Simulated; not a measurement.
# SnO2 (P4_2/mnm): La_Sn, q = −1, part 2 of 2

Aim: the structure, spin and electronic states of La_Sn in SnO2 (P4_2/mnm) with charge −1. The model is a cell of 72 host atoms with 1 Sn taken out and 1 La put in.

Plane-wave PAW DFT, r2SCAN; relaxation and single points of a defect supercell at fixed charge in a uniform background.

So far: The structure; Geometry, r2SCAN.

**3. Single point on the relaxed structure**

Level of this step: plane-wave PAW DFT, r2SCAN; single point of a charged defect supercell on the structure relaxed with r2SCAN; PAW set soft_1.

The relaxed structure is kept and the sampling changed to a 2×2×2 shifted mesh. This run also reports how far each state near the gap is spread.

The sampling is now a 2×2×2 shifted mesh.

qm1.point/input.yaml

```yaml
crystal:
  checkpoint: "../qm1.relax.run"
  host: checkpoint
total_charge: -1
basis:
  ecutwfc: 500
  xc_grid: 2
hamiltonian:
  xc: r2scan
  pseudopotentials: { kind: paw, paw: { folder: soft_1 } }
kpoints:
  mp_grid: { grid: [2, 2, 2], shift: [0.5, 0.5, 0.5] }
scf:
  occupations: { method: fermi_dirac, width: 0.01 }
  max_iter: 100
output:
  forces: true
  eigenvalues: true
  charged_corrections:
    epsilon: [4.6, 4.6, 4.91]
    static_epsilon: [13.48, 13.48, 10.42]
    defect_position: [0.5, 0.5, 0.666667]
  eigenstates: { localisation: true }
  populations: true
  band_densities: [{ bands: [v1, v1] }, { bands: [c1, c1] }]
  write_density: true
  write_potential: true
  volumetric_format: npy
checkpoint:
  read: "../qm1.relax.run"
  write: "../qm1.point.run"
  compress: false
  write_wavefunctions: false
  write_every: 100000
```

Started as:

```console
dft run input.yaml --threads 4 --pin off --max-ram 15073MiB --backend cpu --events-out ev --progress --plain --runs-dir out
```

Numbers of over 12 decimals in the logs are rounded to 6 here.

What it wrote:

```text
[...]
crystal.checkpoint: the structure is that of <dir>, a `relax` run, at its step 5: its result, under r2scan at a charge of -1 e; 72 atoms read, 0 with a starting moment; crystal.structure_sha256 for this input is
La: projections on atomic orbitals take those of the free atom [Kr 4d10] 4f0 5s2 5p6 5d1 6s2, of charge +0.00 (hamiltonian.pseudopotentials.projection_atoms); the dataset's partial waves leave at most 1.9e-5 of an orbital's norm unspanned inside its sphere
[...]
Crystal: 72 atoms, lattice volume = 869.415 Å³
Basis set: ecut = 500 eV, 22119 PW (Γ), exchange–correlation on 144×144×144 points (8 copies of the dense FFT grid, shifted against one another)
Bands: 383, of which v1, the nominal top of the filled ones, is band 311 counted from 1 (310 counted from 0)
Symmetry: 1 space group operations
[...]
k-points: 4 of 8 (time reversal used)
[...]
Stability of the state it starts from, as read at its close in the unpolarized treatment: not read negative (Ritz values of 1 − χ₀K, real part plus size of imaginary part, from 1.1 to 1.6, by its mixing steps under no symmetry)
[...]
SCF iter   5: F=-172448.554623 eV  HF=-172448.554623 eV  |F-HF|=2.65e-8  |Δ(HF+E_count)|=   5.82e-8  Δρ=3.04e-6  dr2=5.98e-8  dr2_τ=7.72e-9  ethr=1.61e-11  ⟨swp⟩=13.0  Hψ=11463  notcnv=0
SCF 1 converged in 5 iterations: F = -172448.554623 eV  dr2 = 5.98e-8
[...]
SCF converged after 5 iterations
Free energy (F): -172448.554623 eV
[...]
Internal energy: -172448.554623 eV  (E = F + TS)
E sigma→0 (E₀):  -172448.554623 eV
Fermi energy:    10.535449 eV
[...]
--- Forces (eV/Å), atoms counted from 1 ---
  atom   1  Sn     0.00964795     0.00013689     0.00496644
  atom   2  Sn     0.00556843    -0.00493123    -0.00527381
  [... 15 atoms left out ...]
  atom  18  O     -0.01120841    -0.00961288     0.00070792
  [... 9 atoms left out ...]
  atom  28  O     -0.00044033     0.00508109     0.00541735
  [... 5 atoms left out ...]
  atom  34  O     -0.00748852     0.00423213    -0.00249165
  [... 1 atom left out ...]
  atom  36  O     -0.00390864     0.00364759     0.00179572
  [... 8 atoms left out ...]
  atom  45  O      0.00661875    -0.00130256     0.01196305
  [... 5 atoms left out ...]
  atom  51  O     -0.00385035     0.00113607    -0.00733389
  [... 4 atoms left out ...]
  atom  56  Sn     0.01254935    -0.00028423     0.00455995
  [... 5 atoms left out ...]
  atom  62  Sn    -0.00102021    -0.00059963    -0.00489689
  [... 5 atoms left out ...]
  atom  68  La     0.00143426    -0.00617604    -0.00790955
  [... 2 atoms left out ...]
  atom  71  O      0.00881705     0.00477671    -0.00288979
  [... 1 atom left out ...]
  max |Σ_I F_I| component: 9.79e-4 eV/Å
[...]
F Makov-Payne    = n/a  (the rows are of the electrons' constant alone; dft place-levels tells what screens the charge)
[...]
--- Band table (eV) ---
[...]
[... further k-points left out ...]
--- Löwdin populations: 72 sites ---
  site symbol       q [e]
     0     Sn     12.1490
     1     Sn     12.1407
  [... 15 atoms left out ...]
    17      O      6.7778
  [... 9 atoms left out ...]
    27      O      6.8042
  [... 5 atoms left out ...]
    33      O      6.8039
  [... 1 atom left out ...]
    35      O      6.8658
  [... 8 atoms left out ...]
    44      O      6.8045
  [... 5 atoms left out ...]
    50      O      6.8044
  [... 4 atoms left out ...]
    55     Sn     12.1336
  [... 5 atoms left out ...]
    61     Sn     12.1336
  [... 5 atoms left out ...]
    67     La     10.1395
  [... 2 atoms left out ...]
    70      O      6.7776
  [... 1 atom left out ...]
  spilling = 0.005040 (of n_electrons = 622.000000)
--- Band densities, each state counted as filled ---
  window                                       electrons  max residual (eV)  cut levels
  bands: [v1, v1]                               2.000000             1.2e-9           0
  bands: [c1, c1]                               2.000000             2.9e-4           0
```

Wall time 3 min (4 threads of Arm Neoverse V1, shared host); peak memory 7.2 GiB.

Under r2SCAN at a 2×2×2 shifted mesh the largest force component on this structure is 0.02 eV/Å.

From eigenstates.tsv, first k-point; energies on the run's zero. The participation number counts the atoms that a state is spread over, of 72; bands count from 0.

```
spin  band  energy (eV)  occupation  participation  largest share on  share
both   305        8.579        2.00           28.7               O18   0.09
both   306        8.682        2.00           16.8               O45   0.11
both   307        8.757        2.00           14.3               O45   0.12
both   308        8.818        2.00           14.8               O71   0.15
both   309        8.903        2.00            9.9               O28   0.15
both   310        8.966        2.00           37.9               O28   0.05
both   311       12.107        0.00           68.0               Sn1   0.02
both   312       13.508        0.00           46.1              Sn32   0.04
both   313       13.750        0.00           50.3              Sn61   0.04
both   314       13.812        0.00           60.0               Sn7   0.03
both   315       14.243        0.00           56.0              Sn25   0.03
```

Under r2SCAN at the first k-point of a 2×2×2 shifted mesh, the highest filled state is spread over 38 of 72 atoms, and the lowest empty one, 3.14 eV above it, is spread over 68 of 72 atoms.

Valence electrons by atom (Löwdin), nearest atoms first, with the excess over far atoms of the same element, which can also hold differences between inequivalent host sites (the log counts sites from 0):

```
atom  distance from the centre (Å)  electrons  excess
La68                          0.00     10.140       -
 O71                          2.27      6.778  -0.094
 O18                          2.27      6.778  -0.094
 O28                          2.32      6.804  -0.067
 O45                          2.32      6.804  -0.067
 O34                          2.33      6.804  -0.068
 O51                          2.33      6.804  -0.067
Sn62                          3.24     12.134  -0.013
```

Smooth density of the highest filled band in the ab plane at fractional z = 0.667, through the centre, with atoms of Sn and O and La within 0.45 Å of it.

Values in units of 1e-2 Å⁻³, 13 rows by 16 columns, each cell a mean:
```
0.0 0.0 0.0 0.0 0.1 0.3 0.1 0.0 0.0 0.0 0.0 0.0 0.1 0.4 0.1 0.0
0.0 0.0 0.0 0.0 0.6 3.0 0.6 0.1 0.0 0.0 0.0 0.0 0.5 2.8 1.0 0.1
0.0 0.0 0.0 0.0 0.1 1.4 2.0 0.2 0.0 0.1 0.2 0.0 0.0 0.7 1.6 0.2
0.1 0.5 1.1 0.0 0.0 0.1 0.1 0.0 0.1 0.7 3.6 0.5 0.1 0.0 0.1 0.0
0.1 0.7 2.9 2.0 0.1 0.0 0.0 0.0 0.0 0.4 2.6 4.0 0.4 0.0 0.0 0.0
0.0 0.0 0.4 0.6 0.1 0.0 0.1 0.5 0.2 0.0 0.2 0.5 0.1 0.0 0.0 0.0
0.0 0.0 0.0 0.0 0.0 0.0 0.1 0.3 0.4 0.3 0.0 0.0 0.0 0.1 0.0 0.0
0.0 0.0 0.0 0.1 0.8 1.0 0.0 0.1 0.3 0.2 0.0 0.0 0.6 1.5 0.1 0.0
0.0 0.0 0.0 0.2 2.1 4.9 1.5 0.1 0.0 0.0 0.0 0.0 0.7 2.7 2.0 0.2
0.0 0.1 0.1 0.0 0.1 1.7 1.0 0.1 0.0 0.2 0.3 0.0 0.0 0.3 0.4 0.1
0.1 1.2 2.2 0.3 0.0 0.1 0.0 0.0 0.1 1.1 3.1 0.5 0.0 0.0 0.0 0.0
0.0 0.2 1.9 1.2 0.1 0.0 0.0 0.0 0.0 0.1 1.7 1.2 0.1 0.0 0.0 0.0
0.0 0.0 0.1 0.1 0.0 0.0 0.0 0.0 0.0 0.0 0.1 0.1 0.0 0.0 0.0 0.0
```
Columns run along a (9.5 Å), rows up along b (9.5 Å). Atoms in or near the plane, at fractional coordinates: Sn at (0.00, 0.00), O at (0.15, 0.15), O at (0.33, 0.33), Sn at (0.00, 0.50), O at (0.16, 0.65), O at (0.35, 0.84), Sn at (0.50, 0.00), O at (0.65, 0.16), O at (0.84, 0.35), La at (0.50, 0.50), O at (0.67, 0.67), O at (0.85, 0.85).

Smooth density of the lowest empty band in the ab plane at fractional z = 0.667, through the centre, with atoms of Sn and O and La within 0.45 Å of it.

Values in units of 1e-2 Å⁻³, 13 rows by 16 columns, each cell a mean:
```
 0.2  0.5  0.2  0.1  0.0  0.1  0.4  0.5  0.3  0.7  0.3  0.1  0.0  0.1  0.2  0.3
 0.3  0.3  0.2  0.1  0.3  2.2  0.7  0.3  0.5  0.3  0.1  0.1  0.1  1.6  1.1  0.1
 0.1  0.1  0.1  0.1  0.2  1.5  0.4  0.0  0.1  0.1  0.0  0.0  0.1  0.6  0.4  0.0
 0.0  0.1  0.8  0.3  0.1  0.1  0.0  0.0  0.0  0.0  1.3  2.1  0.1  0.0  0.0  0.1
 0.2  0.4  2.7  0.9  0.0  0.1  0.0  0.0  0.0  0.1  1.1  1.6  0.1  0.1  0.2  0.3
 0.5  0.4  0.3  0.1  0.0  0.0  0.0  0.1  0.1  0.0  0.1  0.0  0.0  0.1  0.5  0.6
-0.2  0.7  0.3  0.1  0.0  0.0  0.0  0.2  0.2  0.1  0.0  0.0  0.0  0.1  0.6  0.2
 0.7  0.6  0.2  0.0  0.1  0.2  0.1  0.0  0.1  0.0  0.0  0.0  0.1  0.5  0.4  0.5
 0.2  0.2  0.1  0.0  1.4  2.7  0.3  0.0  0.0  0.0  0.1  0.1  0.3  2.8  1.1  0.1
 0.0  0.0  0.0  0.0  0.5  1.1  0.1  0.0  0.0  0.0  0.1  0.1  0.1  0.3  0.1  0.0
 0.0  0.4  1.3  0.3  0.0  0.0  0.1  0.1  0.1  0.3  2.2  0.9  0.1  0.2  0.1  0.1
 0.3  0.3  1.4  0.3  0.0  0.1  0.3  0.6  0.6  0.3  1.3  0.5  0.0  0.1  0.3  0.4
 0.1  0.3  0.1  0.0  0.0  0.2  0.7  0.3  0.0  0.6  0.2  0.0  0.0  0.1  0.4  0.2
```
Columns run along a (9.5 Å), rows up along b (9.5 Å). Atoms in or near the plane, at fractional coordinates: Sn at (0.00, 0.00), O at (0.15, 0.15), O at (0.33, 0.33), Sn at (0.00, 0.50), O at (0.16, 0.65), O at (0.35, 0.84), Sn at (0.50, 0.00), O at (0.65, 0.16), O at (0.84, 0.35), La at (0.50, 0.50), O at (0.67, 0.67), O at (0.85, 0.85).

Valence density in the ab plane at fractional z = 0.667, through the centre, with atoms of Sn and O and La within 0.45 Å of it. It is the smooth field of the valence electrons, not physical close to the nuclei.

Ten even steps from '_' (0 e/Å³) to '@' (11 e/Å³), each cell a mean:
```
##==..__________________==##**::__________________::**
::..____________________..::..________________..____..
________________..--::..__________________..--==::____
________________--**++..__________________..==**--____
________________..--::______________________::::..____
______________________________________________________
________..________________________::::..______________
______--++--____________________..==**--______________
____..--**--..__________________..--==::______________
______..::..________________________..________________
==::____________________........__________________..--
@@++..________________..........__________________::##
##==..__________________........__________________::**
::..____________________......______________________..
________________..::..____________________..----..____
______________..==**--____________________::++**::____
______________..--==::____________________..::::..____
________________....__________________________________
________..________________________....________________
____..--==::____________________::++==..______________
____..==**--____________________::++==..______________
______::::..______________________....________________
==::____________________::==--..__________________..--
@@++..________________..++@@%%--__________________::##
```
Columns run along a (9.5 Å), rows up along b (9.5 Å). Atoms in or near the plane, at fractional coordinates: Sn at (0.00, 0.00), O at (0.15, 0.15), O at (0.33, 0.33), Sn at (0.00, 0.50), O at (0.16, 0.65), O at (0.35, 0.84), Sn at (0.50, 0.00), O at (0.65, 0.16), O at (0.84, 0.35), La at (0.50, 0.50), O at (0.67, 0.67), O at (0.85, 0.85).

From the caveats of place-levels on the r2SCAN run of this state at a 2×2×2 shifted mesh, each cut to its opening words:

- charge −1: it parts from the run at its places by a charge that spreads by about 3.6 Å along one vector (1.7 Å or more is wide), by its potential at epsilon [4.6, 4.6, [...]
- charge −1: its displacements don't fall off away from the defect: farther atoms stand 0.013 Å off the host's places

**4. What came out**

| Item | Value |
| --- | --- |
| charge | −1 |
| total moment | none, the run has no spin polarisation |
| energy gained in the first finished relaxation of this state as set up | 6.18 eV, from the randomly displaced start |
| largest displacement from the ideal sites | 0.26 Å |
| neighbours of La68 | O 2.27, O 2.27, O 2.32, O 2.32, O 2.32, O 2.32 Å |
| move of La68 off its site | 0.00 Å |
| highest filled state at the first k-point | spread over 38 of 72 atoms |
| lowest empty state at the first k-point | 3.14 eV above it, spread over 68 of 72 atoms |

**Reading.** At charge −1 the cell relaxes by 6.18 eV from its start (a figure that depends in part on that start) in its first finished relaxation; after the last one (r2SCAN) atoms stand up to 0.26 Å from the ideal sites; at the first k-point the highest filled state is spread over 38 of 72 atoms and the lowest empty one lies 3.14 eV above it. place-levels (r2SCAN) holds charge −1 at 0 μB, and puts (0/−1) at 0.08 eV above the valence top, with a gap of 1.80 eV. The energy fell by 6.181 eV from the randomly displaced start; against the sites as typed, O51 ends farthest off, by 0.26 Å, once the mean shift is taken out. Against a neutral run at the same places, place-levels reads the difference in charge as wide (3.58 Å where it is widest against the cell, wide from 1.66 Å); the carrier so read can be that of either run. Limits: r2SCAN makes the gap too small and tends to spread out bound carriers; spin–orbit coupling, which can matter with heavy atoms, is left out.

[Logs are printed without paths, hosts, clocks, repeated set-up lines and the standing remarks that a program may print on its own settings, such as how far it seeks lower states.]

[Hosts, paths, dates, database ids (printed as entryN), source tags and the programs' standing remarks are cut or masked in the printed files.]

[A defect's name tells the site on which it was built; relaxed atoms can leave that site.]

[For some hosts the program warned that the k-mesh of the response run may be too coarse for force constants and the static dielectric constant; such warnings are not shown here.]
